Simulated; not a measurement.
# Lattice dynamics of MgO (Periclase, Fm-3m)

Task: relax MgO (Periclase, Fm-3m), then find its harmonic phonons.

Program: an electronic-structure code. Level of theory: DFT PBEsol, scalar-relativistic, plane waves, PAW. Results are calculated unless marked as measured.

The experiments to compare with:

For MgO, rock-salt (unstrained reference value), “Band gap bowing in NixMg1−xO” (2016, pmc:4977526) quotes earlier work: lattice constant a (cubic lattice constant, quoted from earlier experiment) 4.212 Å [literature experimental value used as input for Vegard's law in the calculations; sample …].

For MgO, rocksalt (bulk crystal), “Electronic structure of alkaline earth and post-transition metal oxides” (2009, arxiv:0908.1581) quotes earlier work: band gap (literature experimental gap) 7.83 eV [Literature value based on experiment; other listed experimental values range from 7.7 to …].

For MgO, rocksalt (wedged single crystal slab, 295 K), “Infrared Optical Properties of Ferropericlase (Mg1-xFexO): Experiment and Theory” (2007, arxiv:0704.2267) gives, by infrared reflectance, oscillator fit: ε∞ (high-frequency dielectric constant) 2.95 ± 0.1; infrared mode (TO phonon at Gamma (T1u)) 396.5 cm⁻¹.

Most raw output is cut from this account.

The database entry behind the starting cell differs from later determinations by our own check (about 0.1 % long), so it need not match the best structure at ambient conditions.

**1. Set-up**

Symmetry: Fm-3m, No. 225, cubic system. Conventional cell: a = 4.217 Å, b = 4.217 Å, c = 4.217 Å, α = 90.00°, β = 90.00°, γ = 90.00°. Nearest to Mg lie 6 O at 2.11 Å. O has 6 Mg at 2.11 Å nearest. Farther neighbours and most contacts between anions are not listed.

Coordinates:

```cif
data_structure
_symmetry_space_group_name_H-M 'P 1'
_symmetry_Int_Tables_number 1
_cell_length_a 2.9819
_cell_length_b 2.9819
_cell_length_c 2.9819
_cell_angle_alpha 60.000
_cell_angle_beta 60.000
_cell_angle_gamma 60.000
_cell_volume 18.75
loop_
_atom_site_label
_atom_site_type_symbol
_atom_site_fract_x
_atom_site_fract_y
_atom_site_fract_z
_atom_site_occupancy
Mg1 Mg 0.00000 0.00000 0.00000 1
O2 O 0.50000 0.50000 0.50000 1
```

**2. Relaxation**

The cell and atoms are relaxed, since residual forces and stress would shift the frequencies.

Input file input.yaml:

```yaml
crystal:
  lattice:
    - [0.0, 2.1085, 2.1085]
    - [2.1085, 0.0, 2.1085]
    - [2.1085, 2.1085, 0.0]
  atoms:
    - { symbol: Mg, position: [0.0, 0.0, 0.0] }
    - { symbol: O, position: [0.5, 0.5, 0.5] }
kpoints:
  mp_grid: { grid: [8, 8, 8] }
hamiltonian:
  xc: pbesol
scf:
  occupations: { method: gaussian, width: 0.02 }
output:
  forces: true
  stress: true
  eigenvalues: true
relax:
  adjacent_minimum: "off"
  f_tol: 0.005
  max_steps: 80
  cell: { stress_tol: 0.05 }
```

Command:

```bash
> dft run input.yaml --threads 4 --pin off --max-ram 7168MiB --backend cpu --events-out ev --progress --plain --runs-dir out
```

The job ended after 1.4 s (4 threads of Intel Xeon Platinum 8259CL at 2.50GHz (Skylake/Cascade Lake), shared host; peak memory 0.34 GiB).

Little changed from the start: no atom moved by 0.005 Å and no cell edge by 0.1 %.

This step gave:

* pressure: -0.01566 GPa
* gap on the k-mesh: 4.619 eV
* volume per atom: 9.355 Å³
* direct gap on mesh: 4.619 eV

In this step the volume went from 9.37 to 9.36 Å³/atom.

**3. Relaxing to small forces for the phonons**

Phonons need a cell at rest on their own settings, so the relaxation is repeated with tight tolerances on forces and stress on the k mesh and occupations of the first response run.

input.yaml, the sections that differ from step 2:

```yaml
crystal:
  lattice:
    - [0.0, 2.1071074871, 2.1071074871]
    - [2.1071074871, 0.0, 2.1071074871]
    - [2.1071074871, 2.1071074871, 0.0]
  atoms:
    - { symbol: Mg, position: [0.0, 0.0, 0.0] }
    - { symbol: O, position: [0.5, 0.5, 0.5] }
scf:
  occupations: { method: fixed }
relax:
  adjacent_minimum: "off"
  f_tol: 0.001
  max_steps: 60
  cell: { stress_tol: 0.01 }
# kpoints, hamiltonian, output: as in step 2
```

Elapsed: 0.96 s, on 4 threads; peak memory 0.33 GiB; 2.5 s of CPU time.

Little changed from the start: no atom moved by 0.005 Å and no cell edge by 0.1 %.

This step gave:

```
pressure           : -0.009081 GPa
gap on the k-mesh  : 4.620 eV
direct gap on mesh : 4.620 eV
```

The forces vanish by symmetry and the pressure is -0.009 GPa, within the tolerances set. The cell now holds 9.35 Å³/atom.

**4. Zone-centre response**

The zone centre comes first: it holds the modes that light can see, as far as symmetry allows. The response to a homogeneous field gives the Born charges and the dielectric tensor.

input.yaml, the sections that differ from step 3:

```yaml
crystal:
  lattice:
    - [0.0, 2.1070782909, 2.1070782909]
    - [2.1070782909, 0.0, 2.1070782909]
    - [2.1070782909, 2.1070782909, 0.0]
  atoms:
    - { symbol: Mg, position: [0.0, 0.0, 0.0] }
    - { symbol: O, position: [0.5, 0.5, 0.5] }
output:
  eigenvalues: true
phonons:
  method: dfpt
  dielectric: true
  rigid_motions: translations
# kpoints, hamiltonian, scf: as in step 3
# relax: removed
```

The job ended after 6.3 s (4 threads; peak memory 0.46 GiB).

This step gave:

```
sum-rule residual before enforcement                    : 2.11e-4 eV/Å²
miss of the charge sum rule                             : 7.55e-4 e
estimated error of the dielectric tensor                : 0.007139
estimated error of the Born charges                     : 0.01102 e
point group                                             : m-3m
highest optical mode at the zone centre (no LO-TO term) : 387.5 cm⁻¹
lowest optical zone-centre mode                         : 387.5 cm⁻¹
mean high-frequency dielectric constant                 : 3.246
largest Born charge (third of the trace)                : 1.980 e
mean static dielectric constant                         : 10.36
top of the zone-centre spectrum with the field          : 692.4 cm⁻¹
```

Without the LO-TO term. Patterns of degenerate modes are one choice out of their space. The modes at Γ (shares of kinetic energy by element, %):

| mode | frequency (cm⁻¹) | symmetry | Mg % | O % |
| --- | --- | --- | --- | --- |
| 1 | 0.0 | acoustic | 60 | 40 |
| 2 | 0.0 | acoustic | 60 | 40 |
| 3 | 0.0 | acoustic | 60 | 40 |
| 4 | 387.5 | T1u | 40 | 60 |
| 5 | 387.5 | T1u | 40 | 60 |
| 6 | 387.5 | T1u | 40 | 60 |

Displacements in mode 5 (387.5 cm⁻¹), the largest set to 1:
```
Mg1  0.00  0.00 -0.66
O2   0.00  0.00  1.00
```

Optical modes at the zone centre, without and with the macroscopic field of the longitudinal modes; each column is sorted by frequency, so a row need not hold one and the same mode. Modes with and without the field, by row:

| rank among optical modes | no field (cm⁻¹) | q along (1, 0, 0) (cm⁻¹) |
| --- | --- | --- |
| 1 | 387.5 | 387.5 |
| 2 | 387.5 | 387.5 |
| 3 | 387.5 | 692.4 |

Born charge (rows field, columns displacement) (e), principal values of the symmetric part by kind of site:

| atom | atoms with these values | low | middle | high | mean |
| --- | --- | --- | --- | --- | --- |
| Mg1 | 1 | 1.98 | 1.98 | 1.98 | 1.98 |
| O2 | 1 | -1.98 | -1.98 | -1.98 | -1.98 |

In full for Mg1:

```
1.98 0.00 0.00
0.00 1.98 0.00
0.00 0.00 1.98
```

High-frequency dielectric tensor:

```
3.25 0.00 0.00
0.00 3.25 0.00
0.00 0.00 3.25
```

Static dielectric tensor (ions relaxed, fixed cell):

```
10.36  0.00  0.00
 0.00 10.36  0.00
 0.00  0.00 10.36
```

Transverse modes. Lines of the infrared spectrum (strongest = 100):

| position (cm⁻¹) | label | relative intensity |
| --- | --- | --- |
| 388 | T1u | 100 |

Before it was imposed, the acoustic sum rule was missed by 2.1e-4 eV/Å² and the charge sum rule by 7.6e-4 e. Small misses are needed for a sound result but don't prove that mesh and cutoff are converged. The lowest optical mode is real, 388 cm⁻¹.

**5. Phonons on a q mesh**

Stability and thermal properties need the whole zone. Linear response on a 4×4×4 q mesh gives force constants as far as a supercell of that size would, and the tensors from the zone-centre run are typed in so that the long-range dipole term is interpolated apart.

input.yaml, the sections that differ from step 4:

```yaml
phonons:
  method: dfpt
  qmesh: [4, 4, 4]
  temperatures: { t_max: 1000, t_step: 50 }
  qpath:
    path:
      - [[0.0, 0.0, 0.0], [0.5, 0.0, 0.5], [0.625, 0.25, 0.625]]
      - [[0.375, 0.375, 0.75], [0.0, 0.0, 0.0], [0.5, 0.5, 0.5], [0.5, 0.25, 0.75], [0.5, 0.0, 0.5]]
    npoints: 10
  non_analytic_term:
    high_frequency_dielectric_tensor: [[3.246, 0.0, 0.0], [0.0, 3.246, 0.0], [0.0, 0.0, 3.246]]
    born_effective_charges:
      - { species: Mg, tensor: [[1.9801, 0.0, 0.0], [0.0, 1.9801, 0.0], [0.0, 0.0, 1.9801]] }
      - { species: O, tensor: [[-1.9801, 0.0, 0.0], [0.0, -1.9801, 0.0], [0.0, 0.0, -1.9801]] }
    source: "zone-centre run at this cell"
# crystal, kpoints, hamiltonian, scf, output: as in step 4
```

Run time: 24 s. Hardware: 4 threads; peak memory 0.63 GiB; 87 s of CPU time.

Numbers from this step:

| Property | Result |
| --- | --- |
| sum-rule residual before enforcement | 2.39e-5 eV/Å² |
| lowest frequency on the path | 0 cm⁻¹ |
| highest frequency on the path or at a solved wavevector | 692.4 cm⁻¹ |
| mean frequency | 388.4 cm⁻¹ |
| Debye temperature (second moment) | 751 K |
| logarithmic mean frequency | 370.6 cm⁻¹ |
| lowest mode on the q mesh (acoustic modes at Γ apart) | 179.4 cm⁻¹ |
| zero-point energy per atom | 72.23 meV |
| heat capacity at 300 K | 18.68 J/(mol atoms K) |
| vibrational entropy at 300 K | 14.09 J/(mol atoms K) |

Frequencies (cm⁻¹) solved at each irreducible wavevector; negative means imaginary. Frequencies by wavevector, by row:

| q in reciprocal lattice units | star | mode 1 | mode 2 | mode 3 | mode 4 | mode 5 | mode 6 |
| --- | --- | --- | --- | --- | --- | --- | --- |
| 0 0 0 | 1 | 0 | 0 | 0 | 387.5 | 387.5 | 387.5 |
| 0 0 0.25 | 8 | 179.4 | 179.4 | 320.1 | 378.5 | 378.5 | 660.1 |
| 0 0 -0.5 | 4 | 271.3 | 271.3 | 353.2 | 353.2 | 537.4 | 555.9 |
| 0 0.25 0.25 | 6 | 213.3 | 213.3 | 319.6 | 411.4 | 411.4 | 606 |
| 0 0.25 -0.5 | 24 | 275.2 | 322.5 | 401 | 429.3 | 438.1 | 542.5 |
| 0 0.25 -0.25 | 12 | 261.2 | 314.2 | 362.6 | 404.8 | 448.3 | 573.9 |
| 0 -0.5 -0.5 | 3 | 284.4 | 284.4 | 414.9 | 436.6 | 436.6 | 534.5 |
| 0.25 -0.5 -0.25 | 6 | 340.3 | 368.4 | 368.4 | 431.4 | 486.9 | 486.9 |

Interpolated from a 4×4×4 q mesh, with the LO-TO term (at Γ the limit along the path; where Γ stands inside the path, tables give the limit on arrival). Phonon branches along the path, in cm⁻¹:

| point | branch 1 | branch 2 | branch 3 | branch 4 | branch 5 | branch 6 |
| --- | --- | --- | --- | --- | --- | --- |
| Γ | 0 | 0 | 0 | 388 | 388 | 692 |
| halfway | 213 | 213 | 320 | 411 | 411 | 606 |
| X | 284 | 284 | 415 | 436 | 436 | 534 |
| halfway | 286 | 315 | 409 | 429 | 450 | 528 |
| U | 290 | 379 | 391 | 406 | 479 | 510 |
| jump to K | 290 | 379 | 391 | 406 | 479 | 510 |
| halfway | 210 | 252 | 345 | 364 | 422 | 625 |
| Γ | 0 | 0 | 0 | 388 | 388 | 692 |
| halfway | 179 | 179 | 320 | 378 | 378 | 660 |
| L | 271 | 271 | 353 | 353 | 537 | 556 |
| halfway | 289 | 322 | 383 | 429 | 472 | 532 |
| W | 340 | 368 | 368 | 431 | 487 | 487 |
| halfway | 312 | 315 | 404 | 435 | 450 | 522 |
| X | 284 | 284 | 415 | 436 | 436 | 534 |

Tetrahedra on a 28×28×28 mesh, mean over bins of 10 cm-1. Interpolated from a 4×4×4 q mesh. The phonon density of states by wavenumber; read off at these points:

| wavenumber (cm⁻¹) | phonon density of states (1/cm⁻¹/cell) |
| --- | --- |
| 5 | 0 |
| 25 | 3.0e-5 |
| 45 | 1.2e-4 |
| 65 | 2.8e-4 |
| 75 | 3.8e-4 |
| 95 | 6.5e-4 |
| 115 | 9.9e-4 |
| 135 | 0.00146 |
| 155 | 0.00206 |
| 175 | 0.00287 |
| 195 | 0.00395 |
| 215 | 0.00546 |
| 225 | 0.00644 |
| 245 | 0.00929 |
| 265 | 0.0152 |
| 285 | 0.0255 |
| 305 | 0.0145 |
| 325 | 0.0105 |
| 345 | 0.00837 |
| 355 | 0.0110 |
| 375 | 0.0246 |
| 395 | 0.0323 |
| 405 | 0.0383 |
| 415 | 0.033 |
| 435 | 0.0199 |
| 455 | 0.0119 |
| 475 | 0.00965 |
| 485 | 0.00537 |
| 505 | 0.00632 |
| 525 | 0.0112 |
| 535 | 0.0113 |
| 545 | 0.00878 |
| 565 | 0.00645 |
| 585 | 0.00506 |
| 605 | 0.00423 |
| 625 | 0.00354 |
| 635 | 0.00321 |
| 655 | 0.00252 |
| 675 | 0.00168 |
| 695 | 6.0e-5 |

The partial phonon density of states has structure finer than the step of the table below, so its rows give means over 25 cm⁻¹, whole bins alone (the curve runs from -10 to 722 cm⁻¹). Peaks (cm⁻¹: height): Mg 284.6: 0.0217, 404.3: 0.0176; O 399.7: 0.0198, 528.6: 0.0106.

Phonopy on the run's constants, 21x21x21 mesh, Gaussian sigma 5.2 cm-1. Interpolated from a 4×4×4 q mesh. The partial phonon density of states by wavenumber; means over each step; values in 1/cm⁻¹/cell:

| wavenumber (cm⁻¹) | Mg | O |
| --- | --- | --- |
| 25 | 2.2e-5 | 1.3e-5 |
| 50 | 9.2e-5 | 5.9e-5 |
| 75 | 2.6e-4 | 1.6e-4 |
| 100 | 4.6e-4 | 2.8e-4 |
| 125 | 7.5e-4 | 4.4e-4 |
| 150 | 0.00122 | 6.6e-4 |
| 175 | 0.00194 | 9.4e-4 |
| 200 | 0.00311 | 0.00129 |
| 225 | 0.00495 | 0.00162 |
| 250 | 0.00878 | 0.00199 |
| 275 | 0.0181 | 0.00218 |
| 300 | 0.0159 | 0.00166 |
| 325 | 0.00961 | 0.00104 |
| 350 | 0.00737 | 0.00420 |
| 375 | 0.00737 | 0.0173 |
| 400 | 0.0142 | 0.0193 |
| 425 | 0.0107 | 0.0170 |
| 450 | 0.00325 | 0.00977 |
| 475 | 0.00248 | 0.00685 |
| 500 | 0.00130 | 0.00425 |
| 525 | 8.7e-4 | 0.00959 |
| 550 | 0.00115 | 0.00723 |
| 575 | 0.00153 | 0.00422 |
| 600 | 0.00148 | 0.00294 |
| 625 | 0.00131 | 0.00222 |
| 650 | 0.00105 | 0.00166 |
| 675 | 6.4e-4 | 9.7e-4 |
| 700 | 7.0e-5 | 1.1e-4 |

Second derivatives of the energy by pair, one row for each kind of neighbour of each atom listed. Each entry sums the pair over the periodic images of the supercell that the q mesh stands for, and in a polar crystal it holds the long-range dipole part too. Force constants by pair, by row:

| atom | neighbour | distance (Å) | third of the trace (eV/Å²) | along the pair's line (eV/Å²) |
| --- | --- | --- | --- | --- |
| Mg1 | itself | 0 | 11.43 | – |
| Mg1 | O | 2.107 | -1.384 | -1.409 |
| Mg1 | Mg | 2.98 | -0.1717 | -2.145 |
| Mg1 | O | 3.65 | -0.0293 | 0.6002 |
| Mg1 | Mg | 4.214 | -0.2604 | -0.7897 |
| Mg1 | O | 4.712 | 0.0699 | 0.4162 |
| Mg1 | Mg | 5.161 | -0.0442 | -0.2881 |
| Mg1 | Mg | 5.96 | -0.0027 | -0.2937 |
| Mg1 | O | 6.321 | 0.0737 | 0.1403 |
| O2 | itself | 0 | 11.6 | – |
| O2 | Mg | 2.107 | -1.384 | -1.409 |
| O2 | O | 2.98 | -0.2963 | -1.745 |
| O2 | Mg | 3.65 | -0.0293 | 0.6002 |
| O2 | O | 4.214 | -0.0131 | -0.3443 |
| O2 | Mg | 4.712 | 0.0699 | 0.4162 |
| O2 | O | 5.161 | -0.0484 | -0.2692 |
| O2 | O | 5.96 | -0.1306 | -0.4975 |
| O2 | Mg | 6.321 | 0.0737 | 0.1403 |

Harmonic thermodynamic functions per atom, from the density of states. Interpolated from a 4×4×4 q mesh. Thermodynamic functions, by row:

| T (K) | F_vib (meV/atom) | S (J/mol-atom/K) | C_V (J/mol-atom/K) |
| --- | --- | --- | --- |
| 0 | 72.23 | 0 | 0 |
| 50 | 72.21 | 0.13 | 0.467 |
| 100 | 71.89 | 1.4 | 4.229 |
| 200 | 67.51 | 7.462 | 13.71 |
| 300 | 56.29 | 14.09 | 18.68 |
| 400 | 38.63 | 19.83 | 21.09 |
| 500 | 15.49 | 24.69 | 22.36 |
| 600 | -12.3 | 28.83 | 23.1 |
| 700 | -44.09 | 32.43 | 23.57 |
| 800 | -79.38 | 35.6 | 23.88 |
| 900 | -117.8 | 38.43 | 24.1 |
| 1000 | -158.9 | 40.98 | 24.25 |

Harmonic mean-square displacement, third of the trace. Interpolated from a 4×4×4 q mesh. Mean square displacements, by row:

| T (K) | Mg1 U_eq (Å²) | O2 U_eq (Å²) |
| --- | --- | --- |
| 0 | 0.00223 | 0.00264 |
| 100 | 0.0024 | 0.00277 |
| 300 | 0.00402 | 0.00405 |
| 600 | 0.00726 | 0.00695 |

Symmetry leaves 8 wavevectors to solve. The lowest mode among them, the acoustic zeros apart, lies at q = (0, 0, 0.25) and is real, 179 cm⁻¹.

**6. Outcome**

* space group after relaxation (within 0.01 Å): Fm-3m
* volume per atom: 9.35 Å³
* gap on the k-mesh: 4.62 eV
* highest optical mode at the zone centre (no LO-TO term): 388 cm⁻¹
* top of the zone-centre spectrum with the field: 692 cm⁻¹
* lowest optical zone-centre mode: 388 cm⁻¹
* mean high-frequency dielectric constant: 3.25
* mean static dielectric constant: 10.4
* largest Born charge (third of the trace): 1.98 e
* lowest mode on the q mesh (acoustic modes at Γ apart): 179 cm⁻¹
* highest frequency on the path or at a solved wavevector: 692 cm⁻¹
* zero-point energy per atom: 72.2 meV
* heat capacity at 300 K: 18.7 J/(mol atoms K)
* vibrational entropy at 300 K: 14.1 J/(mol atoms K)
* Debye temperature (second moment): 751 K
* imaginary modes on the 4×4×4 q mesh: none

**Reading.** The structure is a minimum as far as tested: no mode is imaginary at the 8 irreducible wavevectors of the 4×4×4 mesh, and the softest away from the acoustic zeros lies at 179 cm⁻¹. Without the field, the optical modes at Γ form one degenerate level at 388 cm⁻¹. With the macroscopic field of the longitudinal modes the top of the zone-centre spectrum lies at 692 cm⁻¹, against 388 cm⁻¹ without it. Lattice motion raises the mean dielectric constant from 3.246 to 10.36. The strongest infrared line is at 388 cm⁻¹. These are harmonic frequencies at zero temperature: anharmonic shifts, linewidths and thermal expansion are left out.

Calculation against experiment:

```
                                      quantity  measured      PBEsol, PAW
                        lattice constant a (Å)     4.212   4.214 (+0.1 %)
                     band gap (least gap) (eV)      7.83  4.62 (-3.21 eV)
                       ε∞ (mean of the tensor)      2.95   3.25 (+10.0 %)
infrared mode, TO phonon at Gamma (T1u) (cm⁻¹)     396.5     388 (-2.3 %)
```

Measured values from pmc:4977526 (2016), arxiv:0908.1581 (2009) and arxiv:0704.2267 (2007).

Verdict: The lattice constant a is off by +0.1 %: good agreement. The band gap is off by -3.21 eV: a clear miss. Local and semilocal functionals usually give gaps below the measured ones. Zero-point and thermal motion shift the measured gap. The ε∞ is off by +10.0 %: fair agreement. The infrared mode is off by -2.3 %: good agreement. The grades are ours: good and fair within 0.7 and 1.5 % for the lattice constant a, 7 and 18 % for the ε∞ and 3 and 7 % for the infrared mode. Zero-point motion and thermal expansion (measured at up to 295 K) are not in the computed lattice constants and infrared mode.

[Logs are printed without paths, hosts, clocks, repeated set-up lines and the standing remarks that a program may print on its own settings, such as how far it seeks lower states.]

[Hosts, paths, dates, database ids (printed as entryN), source tags and the programs' standing remarks are cut or masked in the printed files.]
